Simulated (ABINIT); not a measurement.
An input for ABINIT 10.8.3 (SnS2 (Berndtite-2T)):

```
acell 3*1.0 Angstrom
rprim 
  3.639000000016 -0.000000000004 0.000000000000
  -1.819500000005 3.151466444388 0.000000000000
  0.000000000000 0.000000000000 5.868000000000
ntypat 2
znucl 50 16
natom 3
typat 1 2 2
xred 
  0.000000000000 0.000000000000 0.000000000000
  0.333333333333 0.666666666667 0.250000000000
  0.666666666667 0.333333333333 0.750000000000
pp_dirpath "pseudos"
pseudos "Sn.upf, S.upf"
ecut 38
ngkpt 3 3 2
nshiftk 1
shiftk 0 0 0
kptopt 1
chksymbreak 0
iscf -2
irdden 1
istwfk *1
nband 83
nbdbuf 6
tolwfr 1e-09
nstep 60
prtvol 0
indata_prefix "in"
outdata_prefix "out"
tmpdata_prefix "tmp"
```

The database entry behind the starting cell differs from later determinations by our own check (c about 0.5 % short), so it need not match the best structure at ambient conditions.

```sh
OMP_NUM_THREADS=1 mpirun -n 4 abinit run.abi > log
```

**Question.** How long will it take on 4 MPI ranks of Arm Neoverse V1, shared host, and how much memory?

It took 22 s; on shared hardware allow 11 s to 45 s. Peak host memory was 0.31 GiB.

[Paths, hosts, dates, memory and timing lines, banners, echoed tables and standing remarks are left out of the program output.]

[Logs are printed without paths, hosts, clocks, repeated set-up lines and the standing remarks that a program may print on its own settings, such as how far it seeks lower states.]

[Runs of the session that timed out or met a known fault of the program may be left out.]

[Hosts, paths, dates, database ids (printed as entryN), source tags and the programs' standing remarks are cut or masked in the printed files.]

[G0W0 gaps are taken among the corrected bands and points alone; a level outside them can change the order at an edge.]

[Where the unnamed code stands beside ABINIT at settings called matched, ABINIT's density can come from a denser mesh and the files from another edition; pairs whose starting gaps differed by over 0.03 eV were left out, so agreement reads better than it is.]
